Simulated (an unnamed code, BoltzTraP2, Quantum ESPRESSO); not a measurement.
# LiHF2: band edges in two programs

How far can the band-edge numbers of LiHF2 be trusted? Compute them twice, with different programs.

Method: DFT PBEsol, scalar-relativistic, plane waves, PseudoDojo norm-conserving pseudopotentials, in Quantum ESPRESSO 7.5 and the unnamed code.

## 1. Starting point

It takes space group C2/m (No. 12, monoclinic). The conventional cell has a = 5.134 Å, b = 2.990 Å, c = 4.769 Å, α = 90.00°, β = 114.06°, γ = 90.00°. Nearest to Li lie 6 F at 2.00 to 2.02 Å. Nearest to H lie 2 F at 1.14 Å. F has 1 H at 1.14 Å and 3 Li at 2.00 to 2.02 Å nearest. Farther neighbours and most contacts between anions are not listed.

## 2. Ground state, Quantum ESPRESSO

The self-consistent density of the unstrained cell, on which its band runs build.

Contents of scf.in:

```
&CONTROL
  calculation = 'scf'
  prefix      = 'x'
  outdir      = './tmp'
  pseudo_dir  = './pseudo'
  tprnfor     = .true.
  tstress     = .true.
/
&SYSTEM
  ibrav       = 0
  nat         = 4
  ntyp        = 3
  ecutwfc     = 84.0
  occupations = 'fixed'
  nbnd        = 11
/
&ELECTRONS
  conv_thr         = 1.0d-12
  mixing_beta      = 0.7
  electron_maxstep = 100
/
ATOMIC_SPECIES
 Li      6.9400  Li.upf
 H       1.0080  H.upf
 F      18.9984  F.upf
CELL_PARAMETERS angstrom
     2.559840629   -1.494982430   -0.192182899
     2.559840629    1.494982430   -0.192182899
    -2.854760962    0.000000000    4.580824283
ATOMIC_POSITIONS crystal
 Li     0.000000000   0.000000000   0.000000000
 H      0.000000000   0.000000000   0.500000000
 F      0.183426803   0.183426803   0.760029117
 F      0.816573197   0.816573197   0.239970883
K_POINTS automatic
 8 8 6 0 0 0
```

Started as:

```
$ OMP_NUM_THREADS=1 mpirun -n 4 pw.x -nk 4 -in scf.in > scf.out
```

The program printed:

```text
Program PWSCF v.7.5

     This program is part of the open-source Quantum ESPRESSO suite
     for quantum simulation of materials; please cite
         "P. Giannozzi et al., J. Phys.:Condens. Matter 21 395502 (2009);
         "P. Giannozzi et al., J. Phys.:Condens. Matter 29 465901 (2017);
         "P. Giannozzi et al., J. Chem. Phys. 152 154105 (2020);
     in publications or presentations arising from this work. More details at

     Message from routine setup:
     using ibrav=0 with symmetry is DISCOURAGED, use correct ibrav instead

     G-vector sticks info
     --------------------
     sticks:   dense  smooth     PW     G-vecs:    dense   smooth      PW
     Sum         741     741    227                23503    23503    4091

     Using Slab Decomposition

     bravais-lattice index     =            0
     lattice parameter (alat)  =       5.6137  a.u.
     unit-cell volume          =     225.5325 (a.u.)^3
     number of atoms/cell      =            4
     number of atomic types    =            3
     number of electrons       =        18.00
     number of Kohn-Sham states=           11
     kinetic-energy cutoff     =      84.0000  Ry
     charge density cutoff     =     336.0000  Ry
     scf convergence threshold =      1.0E-12
     mixing beta               =       0.7000
     number of iterations used =            8  plain     mixing
     Exchange-correlation= PBESOL
                           (   1   4  10   8   0   0   0)

     celldm(1)=   5.613692  celldm(2)=   0.000000  celldm(3)=   0.000000
     celldm(4)=   0.000000  celldm(5)=   0.000000  celldm(6)=   0.000000

     crystal axes: (cart. coord. in units of alat)
               a(1) = (   0.861714  -0.503253  -0.064694 )
               a(2) = (   0.861714   0.503253  -0.064694 )
               a(3) = (  -0.960993   0.000000   1.542034 )

     reciprocal axes: (cart. coord. in units 2 pi/alat)
               b(1) = (  0.608719 -0.993536  0.379353 )
               b(2) = (  0.608719  0.993536  0.379353 )
               b(3) = (  0.051076  0.000000  0.680325 )

     PseudoPot. # 1 for Li read from file:
     ./pseudo/Li.upf
     Pseudo is Norm-conserving, Zval =  3.0
     Using radial grid of 1944 points,  4 beta functions with:
                l(1) =   0
                l(2) =   0
                l(3) =   1
                l(4) =   1

     PseudoPot. # 2 for H  read from file:
     ./pseudo/H.upf
     Pseudo is Norm-conserving, Zval =  1.0
     Using radial grid of 1180 points,  3 beta functions with:
                l(1) =   0
                l(2) =   0
                l(3) =   1

     PseudoPot. # 3 for F  read from file:
     ./pseudo/F.upf
     Pseudo is Norm-conserving + core correction, Zval =  7.0
     Using radial grid of  832 points,  5 beta functions with:
                l(1) =   0
                l(2) =   0
                l(3) =   1
                l(4) =   1
                l(5) =   2

     atomic species   valence    mass     pseudopotential
     Li                3.00     6.94000     Li( 1.00)
     H                 1.00     1.00800     H ( 1.00)
     F                 7.00    18.99840     F ( 1.00)

      4 Sym. Ops., with inversion, found

   Cartesian axes

     site n.     atom                  positions (alat units)
         1        Li     tau(   1) = (   0.0000000   0.0000000   0.0000000  )
         2        H      tau(   2) = (  -0.4804963   0.0000000   0.7710169  )
         3        F      tau(   3) = (  -0.4142594   0.0000000   1.1482573  )
         4        F      tau(   4) = (   1.1766950  -0.0000000   0.2643882  )

     number of k points=   114

     Number of k-points >= 100: set verbosity='high' to print them.

     Dense  grid:    23503 G-vectors     FFT dimensions: (  36,  36,  60)

     Initial potential from superposition of free atoms

     starting charge      17.9952, renormalised to      18.0000
     Starting wfcs are   11 randomized atomic wfcs

     per-process dynamical memory:    34.7 Mb

     Self-consistent Calculation

     iteration #  1     ecut=    84.00 Ry     beta= 0.70
     Davidson diagonalization with overlap
     ethr =  1.00E-02,  avg # of iterations =  5.4

     total energy              =    -113.95507092 Ry
     estimated scf accuracy    <       0.23909959 Ry

     iteration #  2     ecut=    84.00 Ry     beta= 0.70
     Davidson diagonalization with overlap
     ethr =  1.33E-03,  avg # of iterations =  2.4

     total energy              =    -114.02638709 Ry
     estimated scf accuracy    <       0.10802750 Ry

     iteration #  3     ecut=    84.00 Ry     beta= 0.70
     Davidson diagonalization with overlap
     ethr =  6.00E-04,  avg # of iterations =  2.0

     total energy              =    -114.04687931 Ry
     estimated scf accuracy    <       0.00108841 Ry

     iteration #  4     ecut=    84.00 Ry     beta= 0.70
     Davidson diagonalization with overlap
     ethr =  6.05E-06,  avg # of iterations =  4.3

     total energy              =    -114.04706009 Ry
     estimated scf accuracy    <       0.00022110 Ry

     iteration #  5     ecut=    84.00 Ry     beta= 0.70
     Davidson diagonalization with overlap
     ethr =  1.23E-06,  avg # of iterations =  2.1

     total energy              =    -114.04708005 Ry
     estimated scf accuracy    <       0.00001202 Ry

     iteration #  6     ecut=    84.00 Ry     beta= 0.70
     Davidson diagonalization with overlap
     ethr =  6.68E-08,  avg # of iterations =  2.9

     total energy              =    -114.04708465 Ry
     estimated scf accuracy    <       0.00000554 Ry

     iteration #  7     ecut=    84.00 Ry     beta= 0.70
     Davidson diagonalization with overlap
     ethr =  3.08E-08,  avg # of iterations =  2.0

     total energy              =    -114.04708541 Ry
     estimated scf accuracy    <       0.00000009 Ry

     iteration #  8     ecut=    84.00 Ry     beta= 0.70
     Davidson diagonalization with overlap
     ethr =  4.82E-10,  avg # of iterations =  2.0

     total energy              =    -114.04708545 Ry
     estimated scf accuracy    <          3.9E-09 Ry

     iteration #  9     ecut=    84.00 Ry     beta= 0.70
     Davidson diagonalization with overlap
     ethr =  2.17E-11,  avg # of iterations =  1.0

     total energy              =    -114.04708545 Ry
     estimated scf accuracy    <          5.7E-10 Ry

     iteration # 10     ecut=    84.00 Ry     beta= 0.70
     Davidson diagonalization with overlap
     ethr =  3.18E-12,  avg # of iterations =  2.0

     End of self-consistent calculation

     Number of k-points >= 100: set verbosity='high' to print the bands.

     highest occupied, lowest unoccupied level (ev):    -1.0795    7.1418

!    total energy              =    -114.04708545 Ry
     estimated scf accuracy    <          8.5E-13 Ry

     The total energy is the sum of the following terms:
     one-electron contribution =     -55.75504141 Ry
     hartree contribution      =      35.50865180 Ry
     xc contribution           =     -25.79356732 Ry
     ewald contribution        =     -68.00712851 Ry

     convergence has been achieved in  10 iterations

     Forces acting on atoms (cartesian axes, Ry/au):

     atom    1 type  1   force =     0.00000000    0.00000000    0.00000000
     atom    2 type  2   force =     0.00000000    0.00000000    0.00000000
     atom    3 type  3   force =     0.00001631   -0.00000000    0.00001494
     atom    4 type  3   force =    -0.00001631    0.00000000   -0.00001494

     Total force =     0.000031     Total SCF correction =     0.000004
     SCF correction compared to forces is large: reduce conv_thr to get better values

     Computing stress (Cartesian axis) and pressure

          total   stress  (Ry/bohr**3)                   (kbar)     P=        3.35
   0.00002536   0.00000000  -0.00002708            3.73        0.00       -3.98
  -0.00000000   0.00000582   0.00000000           -0.00        0.86        0.00
  -0.00002708  -0.00000000   0.00003720           -3.98       -0.00        5.47

     Writing all to output data dir ./tmp/x.save/ :
     XML data file, charge density, pseudopotentials, collected wavefunctions

   JOB DONE.
```

Wall time 15 s (4 MPI ranks of Arm Neoverse V2, shared host); peak memory 0.08 GiB.

This step gave:

* free energy: -1551.6896 eV
* energy per atom: -387.9224 eV
* volume per atom: 8.355 Å³
* pressure: 0.3353 GPa
* gap on the ground-state mesh: 8.221 eV

At this level the gap is 8.22 eV on the k-mesh of the self-consistent run, which can miss the band edges.

## 3. Bands over the whole zone, Quantum ESPRESSO

Transport needs the bands over the whole zone. They are solved at fixed density on 12×12×6 points, with empty bands.

nscf.in, as its differences from scf.in of step 2:

```diff
@@ -1,3 +1,4 @@
 &CONTROL
-  calculation = 'scf'
+  verbosity = 'high'
+  calculation = 'nscf'
   prefix      = 'x'
@@ -5,6 +6,5 @@
   pseudo_dir  = './pseudo'
-  tprnfor     = .true.
-  tstress     = .true.
 /
 &SYSTEM
+  nbnd = 19
   ibrav       = 0
@@ -14,5 +14,6 @@
   occupations = 'fixed'
-  nbnd        = 11
 /
 &ELECTRONS
+  diago_full_acc = .true.
+  diago_thr_init = 1.0d-9
   conv_thr         = 1.0d-12
@@ -35,2 +36,2 @@
 K_POINTS automatic
- 8 8 6 0 0 0
+ 12 12 6 0 0 0
```

Started as:

```
$ OMP_NUM_THREADS=1 mpirun -n 4 pw.x -nk 4 -in nscf.in > nscf.out
```

The program printed:

```text
[banner, memory and clock lines left out]
Program PWSCF v.7.5

     Atomic positions and unit cell read from directory:
     ./tmp/x.save/

     Message from routine setup:
     using ibrav=0 with symmetry is DISCOURAGED, use correct ibrav instead

     G-vector sticks info

     bravais-lattice index     =            0
     lattice parameter (alat)  =       5.6137  a.u.
     unit-cell volume          =     225.5325 (a.u.)^3
     number of atoms/cell      =            4
     number of atomic types    =            3
     number of electrons       =        18.00
     number of Kohn-Sham states=           19
     kinetic-energy cutoff     =      84.0000  Ry
     charge density cutoff     =     336.0000  Ry
     Exchange-correlation= PBESOL
                           (   1   4  10   8   0   0   0)

     celldm(1)=   5.613692  celldm(2)=   0.000000  celldm(3)=   0.000000
     celldm(4)=   0.000000  celldm(5)=   0.000000  celldm(6)=   0.000000

     crystal axes: (cart. coord. in units of alat)
               a(1) = (   0.861714  -0.503253  -0.064694 )
               a(2) = (   0.861714   0.503253  -0.064694 )
               a(3) = (  -0.960993   0.000000   1.542034 )

     reciprocal axes: (cart. coord. in units 2 pi/alat)
               b(1) = (  0.608719 -0.993536  0.379353 )
               b(2) = (  0.608719  0.993536  0.379353 )
               b(3) = (  0.051076  0.000000  0.680325 )

     PseudoPot. # 1 for Li read from file:
     ./pseudo/Li.upf
     Pseudo is Norm-conserving, Zval =  3.0
     Using radial grid of 1944 points,  4 beta functions with:
                l(1) =   0
                l(2) =   0
                l(3) =   1
                l(4) =   1

     PseudoPot. # 2 for H  read from file:
     ./pseudo/H.upf
     Pseudo is Norm-conserving, Zval =  1.0
     Using radial grid of 1180 points,  3 beta functions with:
                l(1) =   0
                l(2) =   0
                l(3) =   1

     PseudoPot. # 3 for F  read from file:
     ./pseudo/F.upf
     Pseudo is Norm-conserving + core correction, Zval =  7.0
     Using radial grid of  832 points,  5 beta functions with:
                l(1) =   0
                l(2) =   0
                l(3) =   1
                l(4) =   1
                l(5) =   2

     atomic species   valence    mass     pseudopotential
     Li                3.00     6.94000     Li( 1.00)
     H                 1.00     1.00800     H ( 1.00)
     F                 7.00    18.99840     F ( 1.00)

      4 Sym. Ops., with inversion, found

   Cartesian axes

     site n.     atom                  positions (alat units)
         1        Li     tau(   1) = (   0.0000000   0.0000000   0.0000000  )
         2        H      tau(   2) = (  -0.4804963   0.0000000   0.7710169  )
         3        F      tau(   3) = (  -0.4142594   0.0000000   1.1482573  )
         4        F      tau(   4) = (   1.1766950  -0.0000000   0.2643882  )

   Crystallographic axes

     site n.     atom                  positions (cryst. coord.)
         1        Li     tau(   1) = (  0.0000000  0.0000000  0.0000000  )
         2        H      tau(   2) = (  0.0000000  0.0000000  0.5000000  )
         3        F      tau(   3) = (  0.1834268  0.1834268  0.7600291  )
         4        F      tau(   4) = (  0.8165732  0.8165732  0.2399709  )

     number of k points=   242
                       cart. coord. in units 2pi/alat
        k(    1) = (   0.0000000   0.0000000   0.0000000), wk =   0.0023148
        k(    2) = (   0.0085127   0.0000000   0.1133875), wk =   0.0046296
        k(    3) = (   0.0170254   0.0000000   0.2267749), wk =   0.0046296
        k(    4) = (  -0.0255381   0.0000000  -0.3401624), wk =   0.0023148
        k(    5) = (   0.0507266   0.0827947   0.0316127), wk =   0.0092593
        k(    6) = (   0.0592393   0.0827947   0.1450002), wk =   0.0092593
        [...]

                       cryst. coord.
        k(    1) = (   0.0000000   0.0000000   0.0000000), wk =   0.0023148
        k(    2) = (  -0.0000000  -0.0000000   0.1666667), wk =   0.0046296
        k(    3) = (  -0.0000000  -0.0000000   0.3333333), wk =   0.0046296
        k(    4) = (   0.0000000   0.0000000  -0.5000000), wk =   0.0023148
        k(    5) = (   0.0000000   0.0833333   0.0000000), wk =   0.0092593
        k(    6) = (  -0.0000000   0.0833333   0.1666667), wk =   0.0092593
        [...]

     Dense  grid:    23503 G-vectors     FFT dimensions: (  36,  36,  60)

     Dynamical RAM for                 wfc:       0.85 MB

     Dynamical RAM for     wfc (w. buffer):       0.85 MB

     Dynamical RAM for           str. fact:       1.08 MB

     Dynamical RAM for           local pot:       0.00 MB

     Dynamical RAM for          nlocal pot:       1.74 MB

     Dynamical RAM for                qrad:       3.15 MB

     Dynamical RAM for          rho,v,vnew:       2.86 MB

     Dynamical RAM for           G-vectors:       1.52 MB

     Dynamical RAM for          h,s,v(r/c):       0.07 MB

     Dynamical RAM for          <psi|beta>:       0.01 MB

     Dynamical RAM for                 psi:       1.70 MB

     Dynamical RAM for                hpsi:       1.70 MB

     Dynamical RAM for      wfcinit/wfcrot:       1.71 MB

     The potential is recalculated from file :
     ./tmp/x.save/charge-density

     Starting wfcs are   11 randomized atomic wfcs +    8 random wfcs

     Band Structure Calculation
     Davidson diagonalization with overlap

     Computing kpt #:     1  of    61 on this pool

     Computing kpt #:     2  of    61 on this pool

     Computing kpt #:     3  of    61 on this pool

     Computing kpt #:     4  of    61 on this pool

     Computing kpt #:     5  of    61 on this pool

     Computing kpt #:     6  of    61 on this pool

     Computing kpt #:     7  of    61 on this pool

     Computing kpt #:     8  of    61 on this pool

     Computing kpt #:     9  of    61 on this pool

     Computing kpt #:    10  of    61 on this pool

     Computing kpt #:    11  of    61 on this pool

     Computing kpt #:    12  of    61 on this pool

     Computing kpt #:    13  of    61 on this pool

     Computing kpt #:    14  of    61 on this pool

     Computing kpt #:    15  of    61 on this pool

     Computing kpt #:    16  of    61 on this pool

[...]
Computing kpt #:    54  of    61 on this pool

     Computing kpt #:    55  of    61 on this pool

     Computing kpt #:    56  of    61 on this pool

     Computing kpt #:    57  of    61 on this pool

     Computing kpt #:    58  of    61 on this pool

     Computing kpt #:    59  of    61 on this pool

     Computing kpt #:    60  of    61 on this pool

     Computing kpt #:    61  of    61 on this pool

     ethr =  1.00E-09,  avg # of iterations = 20.4

     End of band structure calculation

          k = 0.0000 0.0000 0.0000 (  2931 PWs)   bands (ev):

   -40.9321 -21.9532 -20.4692  -6.7567  -1.4849  -1.4790  -1.3527  -1.2940
    -1.2913   7.1418  11.8753  15.9219  17.4977  18.7107  19.0022  22.4286
    22.8223  24.3114  26.4414

          k = 0.0085 0.0000 0.1134 (  2928 PWs)   bands (ev):

   -40.9320 -21.9023 -20.5437  -6.5384  -1.6898  -1.5612  -1.5470  -1.2149
    -1.2149   7.4031  11.5751  15.9086  18.0079  18.6206  18.8758  22.8589
    23.1160  24.6159  26.1198

          k = 0.0170 0.0000 0.2268 (  2931 PWs)   bands (ev):

   -40.9319 -21.7808 -20.7116  -6.0099  -2.4242  -1.6531  -1.6324  -1.1224
    -1.1174   7.8981  11.2202  15.3416  18.4764  18.6306  19.7833  23.5121
    23.8381  25.3283  25.4142

          k =-0.0255 0.0000-0.3402 (  2948 PWs)   bands (ev):

   -40.9318 -21.7041 -20.8112  -5.6602  -2.8678  -1.6882  -1.6650  -1.0862
    -1.0795   8.1233  11.1567  14.9529  18.4176  18.5422  21.4246  23.3827
    23.7267  24.3370  26.0700

     [... levels at further points cut ...]
          k =-0.6343 0.0000-0.7195 (  2946 PWs)   bands (ev):

   -40.9035 -21.6359 -20.3489  -6.1944  -3.4872  -2.5913  -1.8257  -1.7036
    -1.6426  10.6906  12.7659  15.3686  16.8802  16.9490  17.5436  18.4704
    20.3103  21.9773  29.4822

     highest occupied, lowest unoccupied level (ev):    -1.0795    7.1418

     XML data file, pseudopotentials, collected wavefunctions
```

Wall time 22 s (4 MPI ranks); peak memory 0.08 GiB; 86 s of CPU time.

Numbers from this step:

| Property | Result |
| --- | --- |
| gap on the band mesh | 8.221 eV |

(Continued in part 2 of 4.)

[Launcher and loader lines and one remark on files are left out of these logs.]

[Logs are printed without paths, hosts, clocks, repeated set-up lines and the standing remarks that a program may print on its own settings, such as how far it seeks lower states.]

[Hosts, paths, dates, database ids (printed as entryN), source tags and the programs' standing remarks are cut or masked in the printed files.]
